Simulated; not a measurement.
# H_Se in CdSe (P6_3mc), charge −1, part 2 of 2

One charge state (−1) of a hydrogen on a lattice site in CdSe (P6_3mc), run in a cell of 72 host atoms with 1 Se taken out and 1 H put in.

Plane-wave PAW DFT, r2SCAN and PBEsol; relaxation and single points of a defect supercell at fixed charge in a uniform background.

So far: The structure; Geometry, r2SCAN.

### Step 2. Geometry, r2SCAN (continued)

Level of this step: plane-wave PAW DFT, r2SCAN; relaxation of all atoms of a defect supercell at fixed charge in a uniform background; PAW set soft_1.

The steps of the relaxation:

```
step  energy less that of the first step (eV)  largest force component (eV/Å)
   1                                   0.0000                          0.6305
   2                                  -0.7468                          0.4606
   3                                  -1.0264                          0.3417
   4                                  -1.2013                          0.3687
   5                                  -1.4537                          0.4234
   6                                  -1.7314                          0.4414
   7                                  -1.9337                          0.5301
   8                                  -2.0750                          0.3930
   9                                  -2.2123                          0.4393
  10                                  -2.3306                          0.2739
  11                                  -2.3893                          0.2392
  12                                  -2.4150                          0.0928
  13                                  -2.4221                          0.0819
  14                                  -2.4266                          0.0296
  15                                  -2.4273                          0.0090
```

The atoms that moved most (Å, from the sites as typed, ahead of the random displacement, the mean shift of all atoms taken out):

```
atom      dx      dy      dz  length
 H36   0.146   1.252   0.809   1.498
Cd29  -0.119   0.512  -0.637   0.826
Cd34  -0.158  -0.389   0.622   0.751
Cd37   0.410   0.001  -0.036   0.411
Se31   0.008   0.097  -0.343   0.356
Se59  -0.232  -0.191   0.165   0.342
Cd61  -0.176   0.207   0.116   0.295
Se12   0.181   0.092   0.050   0.209
```

The largest force component ends at 0.0090 eV/Å, within the tolerance of 0.02 eV/Å. The energy fell by 2.43 eV, counted from the randomly displaced start.

Neighbours of H36 at the end:

```
atom  distance (Å)
Cd61         1.870
Cd37         1.907
Cd34         3.301
Cd29         3.306
Se68         3.442
Se63         3.499
Se44         3.511
Se39         3.542
```

### Step 3. Single point

Defect states can disperse in a cell of this size, so the energy is taken again at a 2×2×2 shifted mesh, on the relaxed structure. This run also reports how far each state near the gap is spread.

The sampling is now a 2×2×2 shifted mesh.

File qm1.point/input.yaml:

```yaml
crystal:
  checkpoint: "../qm1.relax.run"
  host: checkpoint
total_charge: -1
basis:
  ecutwfc: 500
  xc_grid: 2
hamiltonian:
  xc: r2scan
  pseudopotentials: { kind: paw, paw: { folder: soft_1 } }
kpoints:
  mp_grid: { grid: [2, 2, 2], shift: [0.5, 0.5, 0.5] }
scf:
  occupations: { method: fermi_dirac, width: 0.01 }
  max_iter: 60
output:
  forces: true
  eigenvalues: true
  charged_corrections:
    epsilon: [8.02, 8.02, 8.09]
    static_epsilon: [11.43, 11.43, 12.09]
    defect_position: [0.555556, 0.444444, 0.437971]
  eigenstates: { localisation: true }
  populations: true
  band_densities: [{ bands: [v1, v1] }, { bands: [c1, c1] }]
  write_density: true
  write_potential: true
  volumetric_format: npy
checkpoint:
  read: "../qm1.relax.run"
  write: "../qm1.point.run"
  compress: false
  write_wavefunctions: false
  write_every: 100000
```

Started as:

```console
dft run input.yaml --threads 5 --pin off --max-ram 37683MiB --backend cuda --events-out ev --progress --plain --runs-dir out
```

Numbers of over 12 decimals in the logs are rounded to 6 here.

What it wrote:

```text
[...]
crystal.checkpoint: the structure is that of <dir>, a `relax` run, at its step 15: its result, under r2scan at a charge of -1 e; 72 atoms read, 0 with a starting moment; crystal.structure_sha256 for this input is
[...]
GPU FFT provider: cuFFT
GPU libraries: cuBLAS 13.8.2, cuFFT 12.4.0, cuSOLVER 12.3.4
Crystal: 72 atoms, lattice volume = 2079.577 Å³
Basis set: ecut = 500 eV, 52785 PW (Γ), exchange–correlation on 192×192×216 points (8 copies of the dense FFT grid, shifted against one another)
Bands: 770, of which v1, the nominal top of the filled ones, is band 641 counted from 1 (640 counted from 0)
Symmetry: 1 space group operations
[...]
k-points: 4 of 8 (time reversal used)
[...]
Stability of the state it starts from, as read at its close in the unpolarized treatment: not read negative (Ritz values of 1 − χ₀K, real part plus size of imaginary part, from 0.89 to 1.0, by its mixing steps under no symmetry)
[...]
GPU buffer pool allocated for 995328 grid points (all kernels)
[...]
SCF iter   7: F=-489451.465520 eV  HF=-489451.465520 eV  |F-HF|=1.90e-8  |Δ(HF+E_count)|=   4.23e-8  Δρ=1.20e-6  dr2=3.50e-8  dr2_τ=1.22e-9  ethr=7.80e-12  ⟨swp⟩=12.2  Hψ=30956  notcnv=0
SCF 1 converged in 7 iterations: F = -489451.465520 eV  dr2 = 3.50e-8
[...]
SCF converged after 7 iterations
Free energy (F): -489451.465520 eV
[...]
Internal energy: -489451.465520 eV  (E = F + TS)
E sigma→0 (E₀):  -489451.465520 eV
Fermi energy:    7.754783 eV
[...]
--- Forces (eV/Å), atoms counted from 1 ---
  atom   1  Cd     0.01901675    -0.00898951     0.01261492
  atom   2  Cd    -0.00844583     0.01268783    -0.01408054
  [... 9 atoms left out ...]
  atom  12  Se     0.00619690    -0.01825887    -0.01111294
  [... 16 atoms left out ...]
  atom  29  Cd     0.04938023    -0.02500389     0.00027544
  [... 1 atom left out ...]
  atom  31  Se     0.00487103    -0.01034644    -0.03711983
  [... 2 atoms left out ...]
  atom  34  Cd     0.01838051     0.00464184    -0.00505704
  atom  35  Se     0.01503602    -0.01331593    -0.00299626
  atom  36  H     -0.08065326    -0.00076847     0.04774191
  atom  37  Cd     0.01687255     0.02542852     0.03946898
  [... 21 atoms left out ...]
  atom  59  Se     0.01939138     0.04093922    -0.02241649
  atom  60  Se    -0.00692803     0.01330178    -0.01016377
  atom  61  Cd     0.02285520    -0.02467181     0.00654643
  [... 11 atoms left out ...]
  max |Σ_I F_I| component: 4.45e-3 eV/Å
[...]
F Makov-Payne    = n/a  (the rows are of the electrons' constant alone; dft place-levels tells what screens the charge)
[...]
--- Band table (eV) ---
[...]
[... further k-points left out ...]
--- Löwdin populations: 72 sites ---
  site symbol       q [e]
     0     Cd     18.7421
     1     Cd     18.7454
  [... 9 atoms left out ...]
    11     Se     17.0689
  [... 16 atoms left out ...]
    28     Cd     19.1539
  [... 1 atom left out ...]
    30     Se     17.0765
  [... 2 atoms left out ...]
    33     Cd     19.1346
    34     Se     17.0951
    35      H      1.5657
    36     Cd     18.7570
  [... 21 atoms left out ...]
    58     Se     17.0840
    59     Se     17.0809
    60     Cd     18.7403
  [... 11 atoms left out ...]
  spilling = 0.005085 (of n_electrons = 1282.000000)
--- Band densities, each state counted as filled ---
  window                                       electrons  max residual (eV)  cut levels
  bands: [v1, v1]                               2.000000             1.6e-9           0
  bands: [c1, c1]                               2.000000             1.6e-4           0
```

Wall time 31 s (1 × NVIDIA H100 80GB HBM3 with 5 threads of AMD EPYC 7R13 (Zen 3), shared host); peak memory 6.2 GiB; 2.1 min of CPU time.

In the SCF lines HF is the Harris–Foulkes energy and dr2 the Hartree energy of the density residual, in eV; the loop may stop once dr2 is under the threshold and the program's other checks hold. Hψ counts applications of the Hamiltonian.

Under r2SCAN at a 2×2×2 shifted mesh the largest force component on this structure is 0.08 eV/Å.

From eigenstates.tsv, first k-point; energies on the run's zero. The participation number counts the atoms that a state is spread over, of 72; bands count from 0.

```
spin  band  energy (eV)  occupation  participation  largest share on  share
both   635        6.067        2.00           46.2              Se48   0.04
both   636        6.075        2.00           46.8              Se15   0.04
both   637        6.129        2.00           41.8              Se40   0.05
both   638        6.218        2.00           45.1              Se28   0.04
both   639        6.277        2.00           45.6               Se4   0.04
both   640        7.044        2.00            9.5              Cd29   0.21
both   641        8.785        0.00           31.3              Cd37   0.10
both   642        8.960        0.00           58.0              Cd37   0.06
both   643        9.116        0.00           28.3              Cd29   0.11
both   644        9.538        0.00           60.0               Cd9   0.04
both   645        9.624        0.00           60.5              Cd70   0.04
```

Under r2SCAN at the first k-point of a 2×2×2 shifted mesh, the highest filled state is spread over 9 of 72 atoms, and the lowest empty one, 1.74 eV above it, is spread over 31 of 72 atoms.

Valence electrons by atom (Löwdin), nearest atoms first, with the excess over far atoms of the same element, which can also hold differences between inequivalent host sites (the log counts sites from 0):

```
atom  distance from the centre (Å)  electrons  excess
 H36                          1.50      1.566       -
Cd29                          2.01     19.154   0.412
Cd34                          2.08     19.135   0.393
Cd37                          2.33     18.757   0.015
Cd61                          2.67     18.740  -0.001
Se31                          4.01     17.076  -0.018
Se59                          4.03     17.084  -0.011
Se35                          4.16     17.095   0.000
```

Smooth density of the highest filled band in the ac plane at fractional y = 0.444, through the centre, with atoms of Cd and Se within 0.45 Å of it.

Ten even steps from '0' (-0.03 × 1e-2 Å⁻³) to '9' (4.78 × 1e-2 Å⁻³), each cell a mean:
```
0000000000000000000000000000000000000
0000000000000000000000000000000000000
0000000000000000000000000000000000000
0000000000000000000000000000000000000
0000000000000000000000000000000000000
0000000000000000000000000000000000000
0000000000000000000000000000000000000
0000000000000000000000000000000000000
0000000000000000000000000000000000000
0000000000000000000000000000000000000
0000000000000000000000000000000000000
0000000000000000000000000000000000000
0000001000110000011111000000000000000
0000011100110001234543210000000000000
0000000000000001358998631000000000000
0000000000000001369999742000000000000
0000000000000000133332431000000000000
0000000000000000000000000000000000000
0000000000000000000000000000000000000
0000000000000000000000000000000000000
0000000000000000000000000000000000000
0000000000000000000000000000000000000
0000000000000000000000000000000000000
0000000000000000000000000000000000000
```
Columns run along a (13.0 Å), rows up along c (14.2 Å). Atoms in or near the plane, at fractional coordinates: Cd at (0.22, 0.25), Se at (0.24, 0.44), Cd at (0.22, 0.75), Se at (0.22, 0.94), Cd at (0.53, 0.29), Cd at (0.55, 0.75), Se at (0.55, 0.94), Cd at (0.88, 0.25), Se at (0.88, 0.44), Cd at (0.89, 0.75), Se at (0.89, 0.94).

Smooth density of the lowest empty band in the ac plane at fractional y = 0.444, through the centre, with atoms of Cd and Se within 0.45 Å of it.

Ten even steps from '0' (-0.39 × 1e-2 Å⁻³) to '9' (1.28 × 1e-2 Å⁻³), each cell a mean:
```
2332224444322222223434432222222434432
2222235403422222234412532222223411542
2222223444322222223333322222222344332
2222222222222222222222222222222222222
2222233323333222222222222222233322333
2222233343333222222233222222223234333
2222222233222222222232222222222233222
2222222333222222222222222222222233322
2222222222222222222222222222222222222
2232222222222223333222222332222222222
4444332222223356664322234444322222223
4665432344323579986432345665332344323
4565433666633579986433345665323546633
3454334621533456764333455554323514643
3333333444332344444445555443323344433
3333333222222233334445665433322222223
3223333322332222333343454332233322333
2222333343222222233333443222223243233
2222222232222222222333322222222233222
2222222333222222222222222222222233222
2222222222222222222222222222222222222
2222222222222222222222222222222222222
3333222222222333222222222333332222222
3333222332222333222222222333322233222
```
Columns run along a (13.0 Å), rows up along c (14.2 Å). Atoms in or near the plane, at fractional coordinates: Cd at (0.22, 0.25), Se at (0.24, 0.44), Cd at (0.22, 0.75), Se at (0.22, 0.94), Cd at (0.53, 0.29), Cd at (0.55, 0.75), Se at (0.55, 0.94), Cd at (0.88, 0.25), Se at (0.88, 0.44), Cd at (0.89, 0.75), Se at (0.89, 0.94).

Valence density in the ac plane at fractional y = 0.444, through the centre, with atoms of Cd and Se within 0.45 Å of it. It is the smooth field of the valence electrons, not physical close to the nuclei.

Ten steps, logarithmic in the rise over the least value, from '0' (0 e/Å³) to '9' (36 e/Å³), each cell a mean:
```
0000012575210000012466311000012377421
0000013797310000012698421000012599521
0000011343210000001243210000001233210
0000000111000000000111100000000111100
0000001343200000001344210000001245310
0000014787520000013688620000002588741
0000013677410000012577520000001467631
0010001232100011000122100000000122100
0000000000000000000000000000000000000
0000000000000000000000000000000000000
0000000000000000000000000000000000000
0000000111100000000000000000001111100
0000012477421000000000000000012476310
0000012589521000000000000000012698410
0000001233210000000000000000001233210
0000000111100000001343100000000111100
0000002454200000014676310000001354310
0000014787520000013565210000013688620
0111013676411111101111001111112577520
0111000121100111100000000111000122100
0000000000000000000000000000000000000
0000000000000000000000000000000000000
0000000000000000000000000000000000000
0000001111100000001111100000001111110
```
Columns run along a (13.0 Å), rows up along c (14.2 Å). Atoms in or near the plane, at fractional coordinates: Cd at (0.22, 0.25), Se at (0.24, 0.44), Cd at (0.22, 0.75), Se at (0.22, 0.94), Cd at (0.53, 0.29), Cd at (0.55, 0.75), Se at (0.55, 0.94), Cd at (0.88, 0.25), Se at (0.88, 0.44), Cd at (0.89, 0.75), Se at (0.89, 0.94).

### Step 4. Single point, PBEsol

PBEsol on the same structure is run to see how far the result rests on the functional, though not on the errors that semilocal functionals share; the sampling changes too, to one point at (¼, ¼, ¼), so differences hold both changes.

The sampling is now one point at (¼, ¼, ¼).

File qm1.pbesol/input.yaml:

```yaml
crystal:
  checkpoint: "../qm1.relax.run"
  host: checkpoint
total_charge: -1
basis:
  ecutwfc: 420
  xc_grid: 2
hamiltonian:
  xc: pbesol
  pseudopotentials: { kind: paw, paw: { folder: soft_1 }, xc_functional: pbe }
kpoints:
  mp_grid: { grid: [1, 1, 1], shift: [0.25, 0.25, 0.25] }
scf:
  occupations: { method: fermi_dirac, width: 0.01 }
  max_iter: 60
output:
  forces: true
  eigenvalues: true
  charged_corrections:
    epsilon: [8.02, 8.02, 8.09]
    static_epsilon: [11.43, 11.43, 12.09]
    defect_position: [0.555556, 0.444444, 0.437971]
checkpoint:
  write: "../qm1.pbesol.run"
  compress: false
  write_wavefunctions: false
  write_every: 100000
```

What it wrote:

```text
[...]
GPU FFT provider: cuFFT
GPU libraries: cuBLAS 13.8.2, cuFFT 12.4.0, cuSOLVER 12.3.4
Crystal: 72 atoms, lattice volume = 2079.577 Å³
Basis set: ecut = 420 eV, 40691 PW (Γ), exchange–correlation on 180×180×192 points (8 copies of the dense FFT grid, shifted against one another)
Bands: 770, of which v1, the nominal top of the filled ones, is band 641 counted from 1 (640 counted from 0)
Symmetry: 1 space group operations
[...]
k-points: 1
[...]
GPU buffer pool allocated for 777600 grid points (all kernels)
[...]
SCF iter   1: F=—  HF=-484545.036868 eV  |F-HF|=—  |Δ(HF+E_count)|=         —  Δρ=4.85e-2  dr2=6.43e1  ethr=3.10e-3  ⟨swp⟩=6.0  Hψ=2743  notcnv=0  defer=1
[...]
SCF iter   3: F=—  HF=-484522.935421 eV  |F-HF|=—  |Δ(HF+E_count)|=    2.32e0  Δρ=8.04e-3  dr2=9.06e-1  ethr=4.65e-4  ⟨swp⟩=3.0  Hψ=1386  notcnv=0  defer=96
[...]
Internal energy: -484522.715467 eV  (E = F + TS)
E sigma→0 (E₀):  -484522.715467 eV
Fermi energy:    7.767358 eV
[...]
--- Forces (eV/Å), atoms counted from 1 ---
  atom   1  Cd    -0.00662823     0.00202179    -0.00123707
  atom   2  Cd    -0.00736066    -0.00119515    -0.00349082
  [... 9 atoms left out ...]
  atom  12  Se     0.00425664    -0.02614788    -0.01364421
  [... 16 atoms left out ...]
  atom  29  Cd    -0.02375780    -0.09575311     0.01814671
  [... 1 atom left out ...]
  atom  31  Se    -0.00119832    -0.00378192     0.02829014
  [... 2 atoms left out ...]
  atom  34  Cd    -0.02460790    -0.01276897    -0.08908694
  atom  35  Se    -0.01231314     0.00011836     0.02225827
  atom  36  H      0.00232705    -0.02960543    -0.02644186
  atom  37  Cd    -0.05006938     0.03016111     0.01748372
  [... 21 atoms left out ...]
  atom  59  Se     0.02248630     0.00192160     0.00174235
  atom  60  Se     0.01459031    -0.01767612    -0.01324442
  atom  61  Cd     0.05319822     0.04569040     0.02299569
  [... 11 atoms left out ...]
  max |Σ_I F_I| component: 9.73e-5 eV/Å
[...]
--- Band table (eV) ---
[...]
[key lines of the parts left out:]
SCF converged after 11 iterations
Free energy (F): -484522.715467 eV
```

The job ended after 4 s (1 × NVIDIA H100 80GB HBM3 with 5 threads; peak memory 1.5 GiB).

Under PBEsol at one point at (¼, ¼, ¼) the largest force component on this structure is 0.10 eV/Å. Filled and empty levels lie 1.42 eV apart, against 1.74 eV under r2SCAN at the same k-points.

From the caveats of place-levels on the r2SCAN run of this state at a 2×2×2 shifted mesh, each cut to its opening words:

- charge −1: its displacements don't fall off away from the defect: farther atoms stand 0.062 Å off the host's places

### Step 5. Summary of results

```json
{
 "charge": "−1",
 "total moment": "none, the run has no spin polarisation",
 "energy gained in the first finished relaxation of this state as set up": "2.43 eV, from the randomly displaced start",
 "largest displacement from the ideal sites (r2SCAN)": "1.50 Å",
 "neighbours of H36 (r2SCAN)": "Cd 1.87, Cd 1.91, Cd 3.30, Cd 3.31, Se 3.44, Se 3.50, Se 3.51, Se 3.54 Å",
 "move of H36 off its site": "1.50 Å",
 "highest filled state at the first k-point": "spread over 9 of 72 atoms",
 "lowest empty state at the first k-point": "1.74 eV above it, spread over 31 of 72 atoms"
}
```

What this shows: At charge −1 the cell relaxes by 2.43 eV from its start (a figure that depends in part on that start) in its first finished relaxation; after the last one (r2SCAN) atoms stand up to 1.50 Å from the ideal sites; at the first k-point the highest filled state is spread over 9 of 72 atoms and the lowest empty one lies 1.74 eV above it. place-levels (r2SCAN) holds charge −1 at 0 μB, and puts (0/−1) at 1.08 eV (no change of the lowest state) above the valence top, with a gap of 1.10 eV. The energy fell by 2.427 eV from the randomly displaced start; against the sites as typed, H36 ends farthest off, by 1.50 Å, once the mean shift is taken out. H36 ends 1.50 Å from where it was put, so the defect's name tells the start alone. Against a neutral run at the same places, place-levels reads the difference in charge as narrow (1.80 Å where it is widest against the cell, wide from 1.95 Å); the carrier so read can be that of either run. Under PBEsol at one point at (¼, ¼, ¼), the place-levels run that reads this state adds a band-filling term of -0.03 eV, which it does where it finds carriers beyond a band edge of the host. What this leaves open: r2SCAN makes the gap too small and tends to spread out bound carriers; spin–orbit coupling, which can matter with heavy atoms, is left out.

[Logs are printed without paths, hosts, clocks, repeated set-up lines and the standing remarks that a program may print on its own settings, such as how far it seeks lower states.]

[Hosts, paths, dates, database ids (printed as entryN), source tags and the programs' standing remarks are cut or masked in the printed files.]

[A defect's name tells the site on which it was built; relaxed atoms can leave that site.]

[For some hosts the program warned that the k-mesh of the response run may be too coarse for force constants and the static dielectric constant; such warnings are not shown here.]
